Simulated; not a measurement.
**Sharvin conductance of Pt (Fm-3m)**

Aim: how many channels does Pt (Fm-3m) offer at the Fermi level, and how does that depend on direction?

Program: an electronic-structure code. Level of theory: plane-wave DFT, PBE, JTH PAW files; ballistic transport by layer matching (Landauer), zero bias. Results are calculated unless marked as measured.

Report form: the programs' logs are mostly left out.

## (1) Set-up

It takes space group Fm-3m (No. 225, cubic). The conventional cell has a = 3.922 Å, b = 3.922 Å, c = 3.922 Å, α = 90.00°, β = 90.00°, γ = 90.00°. Nearest to Pt lie 12 Pt at 2.77 Å.

## (2) Ground state

A single point of the primitive cell comes first: the pressure and the density of states show where the cell and the Fermi level stand, and the states by energy give velocity sums over the whole Fermi surface.

File input.yaml:

```yaml
crystal:
  lattice:
    - [0.0, 1.9609, 1.9609]
    - [1.9609, 0.0, 1.9609]
    - [1.9609, 1.9609, 0.0]
  atoms:
    - { symbol: Pt, position: [0.0, 0.0, 0.0] }
hamiltonian:
  xc: pbe
  pseudopotentials: { kind: paw, source: jth }
scf:
  occupations: { method: fermi_dirac, width: 0.1 }
kpoints:
  mp_grid: { grid: [18, 18, 18] }
output:
  states_by_energy: { minimum_broadening: 0.025 }
  dos: { projected: false, e_range: [-8, 6], de: 0.05 }
  forces: true
  stress: true
  write_potential: true
  write_density: true
  volumetric_format: npy
  elf: true
```

Run with:

```console
> dft run input.yaml --threads 2 --pin off --max-ram 4096MiB --backend cpu --events-out ev --progress --plain --runs-dir out
```

It took 73 s on 2 threads of Intel Xeon 6975P-C (Granite Rapids), shared host; peak memory 0.91 GiB.

Numbers from this step:

| Property | Result |
| --- | --- |
| free energy | -10167.3803 eV |
| energy at zero smearing | -10167.3518 eV |
| Fermi energy | 17.84 eV |
| pressure | 11.14 GPa |

The density of states has structure finer than the step of the table below, so its rows give means over 0.5 eV, whole bins alone (the curve runs from -8 to 6 eV). Peaks (eV: height): -6.30: 1.47, -3.40: 2.62, -2.80: 1.45, -1.90: 1.76, -0.05: 2.19.

Cut short of the highest computed levels, where the bands run out. The density of states by energy, zero at the Fermi level; means over each step:

| energy (eV) | density of states (states/eV a cell) |
| --- | --- |
| -7.5 | 0.282 |
| -7.0 | 0.703 |
| -6.5 | 1.25 |
| -6.0 | 1.36 |
| -5.5 | 1.06 |
| -5.0 | 1.23 |
| -4.5 | 1.37 |
| -4.0 | 1.65 |
| -3.5 | 2.18 |
| -3.0 | 1.28 |
| -2.5 | 1.16 |
| -2.0 | 1.50 |
| -1.5 | 1.18 |
| -1.0 | 1.10 |
| -0.5 | 1.33 |
| 0.0 | 1.76 |
| 0.5 | 0.522 |
| 1.0 | 0.277 |
| 1.5 | 0.278 |
| 2.0 | 0.277 |
| 2.5 | 0.278 |
| 3.0 | 0.266 |
| 3.5 | 0.258 |
| 4.0 | 0.244 |
| 4.5 | 0.230 |
| 5.0 | 0.218 |
| 5.5 | 0.215 |

ELF in the ac plane of the conventional cell at fractional y = 0.000, with atoms of Pt within 0.2 Å of it. It is the smooth field of the valence electrons, not physical close to the nuclei.

Ten even steps from '_' (0.01) to '@' (0.32), each cell a mean:
```
____++@@%%**====++**@@%%::__
::--##@@%%****++**##@@%%++::
%%%%@@@@%%%%%%%%%%%%@@@@%%%%
@@@@%%@@@@@@@@@@@@@@@@@@@@@@
****##%%@@##++==++##@@%%##**
==++**@@%%--____..++@@%%**++
--==**@@%%::__..__==@@%%++==
==++**@@%%::______++@@%%**==
++**##@@%%++::::--##@@%%****
%%%%%%@@@@%%%%%%%%@@@@%%%%%%
@@@@@@@@@@@@@@@@@@%%@@@@@@@@
==++##@@%%##******##%%@@##++
__..++@@%%**++==++**@@%%--__
..__==@@%%++==--==**@@%%::__
```
Columns run along a (3.9 Å), rows up along c (3.9 Å), edges of the conventional cell, whose origin can differ from the input's. Atoms in or near the plane, at fractional coordinates: Pt at (0.00, 0.00), Pt at (0.50, 0.50).

Valence density in the ac plane of the conventional cell at fractional y = 0.000, with atoms of Pt within 0.2 Å of it. It is the smooth field of the valence electrons, not physical close to the nuclei.

Ten even steps from '0' (0.1 e/Å³) to '9' (2.9 e/Å³), each cell a mean:
```
98620000001468
76410000001256
43210000000124
11001123210011
00002466531000
00013688752000
00014799863000
00014689862000
00012567641000
00001244321000
32100111100112
65310000000246
87520000001368
98630000001479
```
Columns run along a (3.9 Å), rows up along c (3.9 Å), edges of the conventional cell, whose origin can differ from the input's. Atoms in or near the plane, at fractional coordinates: Pt at (0.00, 0.00), Pt at (0.50, 0.50).

Electrostatic potential energy in the ac plane of the conventional cell at fractional y = 0.000, with atoms of Pt within 0.2 Å of it. With pseudopotentials it is smooth inside the atoms' cores, unlike the true potential.

Ten even steps from '_' (-49 eV) to '@' (21 eV), each cell a mean:
```
__..==##@@@@@@@@@@@@%%**--__
::--++%%@@@@@@@@@@@@@@##==--
++**##@@@@@@@@@@@@@@@@%%##**
%%%%@@@@@@%%######%%@@@@@@%%
@@@@@@@@##++==--==**%%@@@@@@
@@@@@@%%**--..__::==##@@@@@@
@@@@@@%%++::______--##@@@@@@
@@@@@@%%**--____..==##@@@@@@
@@@@@@@@##==--::--++%%@@@@@@
@@@@@@@@%%##**++**##@@@@@@@@
####%%@@@@@@%%%%%%@@@@@@%%##
--==**%%@@@@@@@@@@@@@@##++==
__::==##@@@@@@@@@@@@%%**--..
____--##@@@@@@@@@@@@%%++::__
```
Columns run along a (3.9 Å; values clipped at the 3rd and 97th percentile), rows up along c (3.9 Å), edges of the conventional cell, whose origin can differ from the input's. Atoms in or near the plane, at fractional coordinates: Pt at (0.00, 0.00), Pt at (0.50, 0.50).

The pressure of 11 GPa shows that this functional would expand the cell, by an amount that the stiffness sets; the lattice is kept as given.

## (3) Current along the normal of (100)

The cell is set up so that its first two vectors span the (100) plane. A perfect crystal passes every channel, so the count of right-moving states at the Fermi level is the result. The mesh across the current, 30×30, is finer than the density's, because channels open and close sharply across the zone. Energies from -0.27 to 0.27 eV in steps of 0.036 eV cover the slope of the Fermi function at 300 K, so the program can form a conductance.

System of this step: Pt. Symmetry: Fm-3m, No. 225, cubic system. The conventional cell has a = 3.922 Å, b = 3.922 Å, c = 3.922 Å, α = 90.00°, β = 90.00°, γ = 90.00°. Pt has 12 Pt at 2.77 Å nearest. built on the (1 0 0) plane.

input.yaml, the sections that differ from step 2:

```yaml
crystal:
  lattice:
    - [2.7731313745, 0.0, 0.0]
    - [0.0, 2.7731313745, 0.0]
    - [0.0, 0.0, 3.9218]
  atoms:
    - { symbol: Pt, position: [0.0, 0.0, 0.0] }
    - { symbol: Pt, position: [0.5, 0.5, 0.5] }
kpoints:
  mp_grid: { grid: [14, 14, 10] }
output:
  transmission:
    leads: [[0, 0]]
    kmesh: [30, 30]
    e_range: [-0.27, 0.27]
    de: 0.036
# hamiltonian, scf: as in step 2
```

Run time: 2.2 min. Hardware: 2 threads; peak memory 0.48 GiB; 4.2 min of CPU time.

This step gave:

* free energy: -20334.7676 eV
* energy at zero smearing: -20334.7140 eV
* Fermi energy: 17.83 eV
* cell area: 7.690 Å²
* ballistic conductance of the lead: 2.08e15 S/m²
* estimated errors of the lead's conductance: 0, 3.1, 1.6 % (band edges, k-mesh, distance from neutral)
* lead conductance per cell: 2.068 G₀

Per spin. Table of open channels, zone mean, lead by energy, zero at the Fermi level:

| energy (eV) | open channels, zone mean, lead |
| --- | --- |
| -0.270 | 2.39 |
| -0.234 | 2.38 |
| -0.198 | 2.43 |
| -0.162 | 2.52 |
| -0.126 | 2.45 |
| -0.090 | 2.37 |
| -0.054 | 2.20 |
| -0.018 | 2.14 |
| 0.018 | 1.99 |
| 0.054 | 1.88 |
| 0.090 | 1.70 |
| 0.126 | 1.54 |
| 0.162 | 1.48 |
| 0.198 | 1.39 |
| 0.234 | 1.30 |
| 0.270 | 1.26 |

Open channels over k1 and k2. At -0.0180 eV from the Fermi level (the log's summary may quote the solved energy on the other side of it).

Ten even steps from '0' (0.00) to '9' (4.00), each cell a mean:
```
542057799888779697788899775024
211264445222229992222254446211
046444444321227772212344444464
677244444443227772234444444277
987244444444357775344444444278
998244444444457775444444444289
994034444444444444444444443049
994023444444444444444444432049
590422254444444444444445222409
494744476444446664444467444749
469977777444447974444477777996
597866676444446664444467666879
490422264444444444444446222409
893022444444445454444444422039
994034444444444444444444443049
997144444444446664444444444179
997244444444467776444444444279
777244444443227772234444444277
157444444432227772223444444475
000353334111339993311143335300
432067789777449794477798776023
844015999999666466699999951044
```
Columns: k1 (b1) from -0.5 to 0.467; rows upwards: k2 (b2) from -0.5 to 0.467.

K parallel (0, 0); listed up to 1.5 Å⁻¹. Table of Im kz of the slowest decaying states by energy, zero at the Fermi level:

| energy (eV) | decay 1 (Å⁻¹) | decay 2 (Å⁻¹) | decay 3 (Å⁻¹) |
| --- | --- | --- | --- |
| -0.270 | 0.546 | 0.765 | - |
| -0.234 | 0.552 | 0.767 | - |
| -0.198 | 0.558 | 0.769 | - |
| -0.162 | 0.564 | 0.771 | - |
| -0.126 | 0.570 | 0.773 | - |
| -0.090 | 0.576 | 0.775 | - |
| -0.054 | 0.582 | 0.776 | - |
| -0.018 | 0.588 | 0.778 | - |
| 0.018 | 0.112 | 0.594 | 0.780 |
| 0.054 | 0.180 | 0.599 | 0.782 |
| 0.090 | 0.228 | 0.605 | 0.784 |
| 0.126 | 0.267 | 0.610 | 0.785 |
| 0.162 | 0.300 | 0.615 | 0.787 |
| 0.198 | 0.330 | 0.621 | 0.789 |
| 0.234 | 0.356 | 0.626 | 0.791 |
| 0.270 | 0.381 | 0.631 | 0.792 |

The program's largest error estimate for it is 3.1 %, from the k-mesh.

By hand: G/A = G0 N/A = 7.748×10⁻⁵ S × 2.068 / 7.690×10⁻²⁰ m² = 2.08×10¹⁵ S/m², with N the thermal mean of the channels per spin.

## (4) Current along the normal of (110)

The cell is set up so that its first two vectors span the (110) plane. A perfect crystal passes every channel, so the count of right-moving states at the Fermi level is the result.

This run holds the same structure in another cell (b 2.773 → 3.922 Å, c 3.922 → 2.773 Å).

input.yaml, the sections that differ from step 3:

```yaml
crystal:
  lattice:
    - [2.7731313745, 0.0, 0.0]
    - [0.0, 3.9218, 0.0]
    - [0.0, 0.0, 2.7731313745]
  atoms:
    - { symbol: Pt, position: [0.0, 0.0, 0.0] }
    - { symbol: Pt, position: [0.5, 0.5, 0.5] }
kpoints:
  mp_grid: { grid: [14, 10, 14] }
output:
  transmission:
    leads: [[0, 0]]
    kmesh: [30, 22]
    e_range: [-0.27, 0.27]
    de: 0.036
# hamiltonian, scf: as in step 3
```

Elapsed: 6 min, on 2 threads; peak memory 0.49 GiB.

This step gave:

```
cell area                                  : 10.88 Å²
ballistic conductance of the lead          : 2.06e15 S/m²
estimated errors of the lead's conductance : 0, 2.8, 1.8 % (band edges, k-mesh, distance from neutral)
lead conductance per cell                  : 2.897 G₀
```

Per spin. Table of open channels, zone mean, lead by energy, zero at the Fermi level:

| energy (eV) | open channels, zone mean, lead |
| --- | --- |
| -0.270 | 3.25 |
| -0.234 | 3.33 |
| -0.198 | 3.36 |
| -0.162 | 3.38 |
| -0.126 | 3.31 |
| -0.090 | 3.22 |
| -0.054 | 3.18 |
| -0.018 | 3.02 |
| 0.018 | 2.81 |
| 0.054 | 2.57 |
| 0.090 | 2.45 |
| 0.126 | 2.27 |
| 0.162 | 2.11 |
| 0.198 | 1.97 |
| 0.234 | 1.90 |
| 0.270 | 1.82 |

Open channels over k1 and k2. At -0.0180 eV from the Fermi level (the log's summary may quote the solved energy on the other side of it).

Ten even steps from '0' (0.00) to '9' (6.00):
```
686663113333666666633331136668
986663331166666666666113336668
993663336656666666665663336639
366566666665536663556666666566
336556666666356665366666665563
333355666663365656336666655333
333355566333666666633366555333
333355553333333533333335555333
333355553333335553333335555333
663355555333335653333355555336
966655555333335653333355555666
663355555333335653333355555336
333355553333335553333335555333
333355553333333533333335555333
333355566333666666633366555333
333355666663365656336666655333
336556666666356665366666665563
366566666665536663556666666566
993663336656666666665663336639
986663331166666666666113336668
686663113333666666633331136668
666330333333666666633333303366
```
Columns: k1 (b1) from -0.5 to 0.467; rows upwards: k2 (b2) from -0.5 to 0.455.

K parallel (0, 0); listed up to 1.5 Å⁻¹. Im kz of the slowest decaying states against energy, zero at the Fermi level:

| energy (eV) | decay 1 (Å⁻¹) | decay 2 (Å⁻¹) | decay 3 (Å⁻¹) | decay 4 (Å⁻¹) |
| --- | --- | --- | --- | --- |
| -0.270 | 0.500 | 0.597 | 0.759 | 1.13 |
| -0.234 | 0.501 | 0.602 | 0.760 | 1.13 |
| -0.198 | 0.501 | 0.608 | 0.762 | 1.13 |
| -0.162 | 0.501 | 0.613 | 0.764 | 1.13 |
| -0.126 | 0.502 | 0.618 | 0.765 | 1.14 |
| -0.090 | 0.502 | 0.622 | 0.767 | 1.14 |
| -0.054 | 0.502 | 0.627 | 0.768 | 1.14 |
| -0.018 | 0.502 | 0.632 | 0.769 | 1.14 |
| 0.018 | 0.0619 | 0.503 | 0.636 | 0.771 |
| 0.054 | 0.0993 | 0.503 | 0.641 | 0.772 |
| 0.090 | 0.126 | 0.503 | 0.645 | 0.774 |
| 0.126 | 0.147 | 0.503 | 0.649 | 0.775 |
| 0.162 | 0.165 | 0.504 | 0.653 | 0.776 |
| 0.198 | 0.182 | 0.504 | 0.657 | 0.778 |
| 0.234 | 0.196 | 0.504 | 0.661 | 0.779 |
| 0.270 | 0.210 | 0.504 | 0.665 | 0.780 |

The ballistic conductance of the lead is 2.1e15 S/m², 0.96 % under the 2.1e15 S/m² of the last finished run, within the error estimates, leads' steps apart, of 3.1 and 2.8 %.

## (5) Current along the normal of (111)

The cell is set up so that its first two vectors span the (111) plane. A perfect crystal passes every channel, so the count of right-moving states at the Fermi level is the result.

System of this step: Pt. The structure is cubic, space group Fm-3m (No. 225). Conventional cell: a = 3.922 Å, b = 3.922 Å, c = 3.922 Å, α = 90.00°, β = 90.00°, γ = 90.00°. Pt has 12 Pt at 2.77 Å nearest. built on the (1 1 1) plane.

input.yaml, the sections that differ from step 4:

```yaml
crystal:
  lattice:
    - [2.7731313745, 0.0, 0.0]
    - [-1.3865656872, 2.4016022183, 0.0]
    - [0.0, 0.0, 6.7927568571]
  atoms:
    - { symbol: Pt, position: [0.0, 0.0, 0.0] }
    - { symbol: Pt, position: [0.3333333333, 0.6666666667, 0.3333333333] }
    - { symbol: Pt, position: [0.6666666667, 0.3333333333, 0.6666666667] }
kpoints:
  mp_grid: { grid: [16, 16, 6] }
output:
  transmission:
    leads: [[0, 0]]
    kmesh: [34, 34]
    e_range: [-0.27, 0.27]
    de: 0.036
# hamiltonian, scf: as in step 4
```

It took 2.5 min on 2 threads; peak memory 0.55 GiB; 4.6 min of CPU time.

Numbers from this step:

| Item | Value |
| --- | --- |
| free energy | -30502.1455 eV |
| energy at zero smearing | -30502.0613 eV |
| cell area | 6.660 Å² |
| estimated errors of the lead's conductance | 0, 3.4, 1.4 % (band edges, k-mesh, distance from neutral) |
| lead conductance per cell | 1.774 G₀ |

Per spin. Open channels, zone mean, lead against energy, zero at the Fermi level:

| energy (eV) | open channels, zone mean, lead |
| --- | --- |
| -0.270 | 1.94 |
| -0.234 | 1.97 |
| -0.198 | 2.01 |
| -0.162 | 2.04 |
| -0.126 | 2 |
| -0.090 | 1.97 |
| -0.054 | 1.97 |
| -0.018 | 1.85 |
| 0.018 | 1.71 |
| 0.054 | 1.62 |
| 0.090 | 1.44 |
| 0.126 | 1.33 |
| 0.162 | 1.23 |
| 0.198 | 1.19 |
| 0.234 | 1.08 |
| 0.270 | 1.03 |

Open channels over k1 and k2. At -0.0180 eV from the Fermi level (the log's summary may quote the solved energy on the other side of it).

Values, 12 rows by 16 columns, each cell a mean:
```
2.04 2.39 2.01 2.08 2.61 2.28 2.00 2.14 2.30 1.96 1.46 1.42 2.13 1.58 1.39 1.66
1.98 2.08 2.17 2.35 2.20 1.78 2.17 2.21 2.04 2.10 1.90 1.46 1.41 0.60 1.46 1.49
2.11 2.34 2.35 2.00 1.86 1.18 1.05 1.95 2.01 2.26 2.27 2.20 2.26 1.12 1.33 2.31
2.13 2.65 1.82 1.26 1.80 1.79 1.11 1.55 1.99 1.47 1.38 2.48 2.32 1.79 1.29 1.48
2.00 2.12 2.14 1.16 1.04 1.32 1.83 1.71 1.94 1.00 1.01 1.34 2.33 2.11 1.88 1.71
2.00 2.36 2.10 2.00 1.91 1.71 1.83 2.00 1.98 1.71 1.76 2.00 2.00 2.24 2.04 2.19
1.69 2.10 2.10 2.24 1.91 1.58 1.35 1.66 2.00 1.96 1.46 1.44 1.71 1.95 2.45 2.02
1.94 1.31 1.92 2.17 2.15 1.08 1.00 1.58 1.94 1.31 1.82 1.34 1.06 1.17 2.40 2.11
2.04 1.37 1.57 2.00 2.64 2.30 1.65 1.97 1.97 1.22 1.20 1.95 1.81 1.53 2.56 2.66
2.09 1.53 0.72 1.25 1.84 2.06 2.23 2.24 2.00 1.65 1.04 1.32 2.00 2.00 2.46 2.09
1.94 1.18 1.39 1.04 1.61 1.32 1.92 1.97 2.23 2.47 2.21 2.40 2.39 2.35 2.26 1.92
1.65 1.71 1.71 2.20 1.93 1.71 1.83 1.81 2.12 1.88 2.05 2.38 2.29 2.00 1.86 2.28
```
Columns: k1 (b1) from -0.5 to 0.471; rows upwards: k2 (b2) from -0.5 to 0.471.

K parallel (0, 0); listed up to 1.5 Å⁻¹. The Im kz of the slowest decaying states by energy, zero at the Fermi level:

| energy (eV) | decay 1 (Å⁻¹) | decay 2 (Å⁻¹) | decay 3 (Å⁻¹) | decay 4 (Å⁻¹) |
| --- | --- | --- | --- | --- |
| -0.270 | 0.0827 | 0.696 | 0.771 | - |
| -0.234 | 0.0897 | 0.702 | 0.773 | - |
| -0.198 | 0.0960 | 0.707 | 0.774 | - |
| -0.162 | 0.102 | 0.713 | 0.776 | - |
| -0.126 | 0.107 | 0.718 | 0.777 | - |
| -0.090 | 0.112 | 0.723 | 0.779 | - |
| -0.054 | 0.117 | 0.728 | 0.781 | - |
| -0.018 | 0.122 | 0.733 | 0.782 | - |
| 0.018 | 0.126 | 0.738 | 0.784 | - |
| 0.054 | 0.0643 | 0.130 | 0.742 | 0.785 |
| 0.090 | 0.106 | 0.134 | 0.747 | 0.786 |
| 0.126 | 0.135 | 0.138 | 0.751 | 0.788 |
| 0.162 | 0.141 | 0.159 | 0.756 | 0.789 |
| 0.198 | 0.144 | 0.179 | 0.760 | 0.790 |
| 0.234 | 0.148 | 0.197 | 0.764 | 0.792 |
| 0.270 | 0.151 | 0.213 | 0.768 | 0.793 |

The ballistic conductance of the lead is 2.1e15 S/m², 0.019 % under the 2.1e15 S/m² of the last finished run, within the error estimates, leads' steps apart, of 2.8 and 3.4 %.

## (6) Figures of merit

This step: plane-wave DFT, PBE, JTH PAW files; ballistic transport by layer matching (Landauer), zero bias; Drude sums at 300 K from the states by energy.

This step gave:

```
neutral level                                   : -0.01407 eV from the run's Fermi level
DOS at the Fermi level                          : 2.032 states/eV a cell
DOS at the Fermi level per atom                 : 2.032 states/eV an atom
plasma energies                                 : 8.803, 8.803, 8.803 eV
r.m.s. Fermi speed                              : 469073 m/s
resistivity × relaxation time, principal values : 6.31e-22, 6.31e-22, 6.31e-22 Ω m s
resistivity × relaxation time                   : 6.31e-22 Ω m s
```

Conductivity over relaxation time, 300 K, Cartesian axes of the cell (S/(m s)):

```
1583580000000000131072                      0                      0
                     0 1583580000000000131072                      0
                     0                      0 1583580000000000131072
```

Table of density of states, thermal kernel of 300 K by energy, zero at the neutral level; read off at these points:

| energy (eV) | density of states, thermal kernel of 300 K (states/eV a cell) |
| --- | --- |
| -1.50 | 1.22 |
| -1.35 | 1.15 |
| -1.20 | 1.11 |
| -1.05 | 1.09 |
| -0.95 | 1.09 |
| -0.80 | 1.12 |
| -0.65 | 1.16 |
| -0.50 | 1.26 |
| -0.35 | 1.43 |
| -0.20 | 1.88 |
| -0.05 | 2.07 |
| 0.00 | 2.03 |
| 0.05 | 1.88 |
| 0.20 | 1.26 |
| 0.35 | 0.882 |
| 0.50 | 0.506 |
| 0.65 | 0.277 |
| 0.80 | 0.275 |
| 0.95 | 0.274 |
| 1.05 | 0.274 |
| 1.20 | 0.274 |
| 1.35 | 0.274 |
| 1.50 | 0.274 |

Table of squared plasma energy, xx = yy = zz by chemical potential, zero at the neutral level:

| chemical potential (eV) | squared plasma energy, xx = yy = zz (eV²) |
| --- | --- |
| -1.50 | 92.2 |
| -1.40 | 91.9 |
| -1.35 | 91.7 |
| -1.25 | 91.6 |
| -1.20 | 91.6 |
| -1.10 | 91.8 |
| -1.00 | 92.0 |
| -0.95 | 92.2 |
| -0.85 | 92.6 |
| -0.75 | 93.0 |
| -0.70 | 93.2 |
| -0.60 | 93.7 |
| -0.55 | 93.8 |
| -0.45 | 94.1 |
| -0.35 | 94.1 |
| -0.30 | 93.8 |
| -0.20 | 91.6 |
| -0.10 | 85.3 |
| -0.05 | 81.5 |
| 0.00 | 77.5 |
| 0.05 | 73.3 |
| 0.10 | 69.7 |
| 0.20 | 65.2 |
| 0.30 | 63.2 |
| 0.35 | 62.6 |
| 0.45 | 61.1 |
| 0.55 | 61.4 |
| 0.60 | 62.5 |
| 0.70 | 65.0 |
| 0.75 | 66.2 |
| 0.85 | 68.6 |
| 0.95 | 70.8 |
| 1.00 | 71.9 |
| 1.10 | 74.0 |
| 1.20 | 76.0 |
| 1.25 | 77.0 |
| 1.35 | 78.9 |
| 1.40 | 79.9 |
| 1.50 | 81.7 |

The last column is rho x lambda for a spherical Fermi surface alone. Sharvin, by row:

| run | G per area (S/m²) | 0.75 / (G per area) (Ω m²) |
| --- | --- | --- |
| hkl100 | 2.08e15 | 3.60e-16 |
| hkl110 | 2.06e15 | 3.63e-16 |
| hkl111 | 2.06e15 | 3.63e-16 |

## (7) Summary of results

```
Sharvin conductance along the normal of (100) : 2.1e15 S/m²
Sharvin conductance along the normal of (110) : 2.1e15 S/m²
Sharvin conductance along the normal of (111) : 2.1e15 S/m²
DOS at the Fermi level per atom               : 2.03 states/eV an atom
r.m.s. Fermi speed                            : 4.7e5 m/s
resistivity × relaxation time                 : 6.3e-22 Ω m s
```

**Reading.** Pt (Fm-3m) conducts ballistically at 2.1 to 2.1×10¹⁵ S/m², above copper's free-electron value, G0 k_F²/4π = 1.14×10¹⁵ S/m² for k_F = 1.36 Å⁻¹. The mean over these directions is 2.1×10¹⁵ S/m²; for a spherical Fermi surface 3/(4 G/A) would give ρλ = 3.6×10⁻¹⁶ Ω m², and narrow wires want a small ρλ. The best direction conducts 0.98 % more than the worst; with an error estimate of up to 3.4 % on each value, that isn't resolved. This Fermi surface has several sheets, so the spherical formula is a guide alone. With the measured resistivity, 10.8 µΩ cm at 300 K (CRC Handbook of Chemistry and Physics, 84th ed., 2003, Electrical Resistivity of Pure Metals), ρτ gives a relaxation time of 5.8 fs and a mean free path near 2.7 nm. A ballistic conductance counts channels; it says nothing of how often electrons scatter. Spin-orbit coupling is left out, which matters for Pt. 1 further run is left out: refused by the program, or repeats without effect or without named leads.

[Logs are printed without paths, hosts, clocks, repeated set-up lines and the standing remarks that a program may print on its own settings, such as how far it seeks lower states.]

[Hosts, paths, dates, database ids (printed as entryN), source tags and the programs' standing remarks are cut or masked in the printed files.]
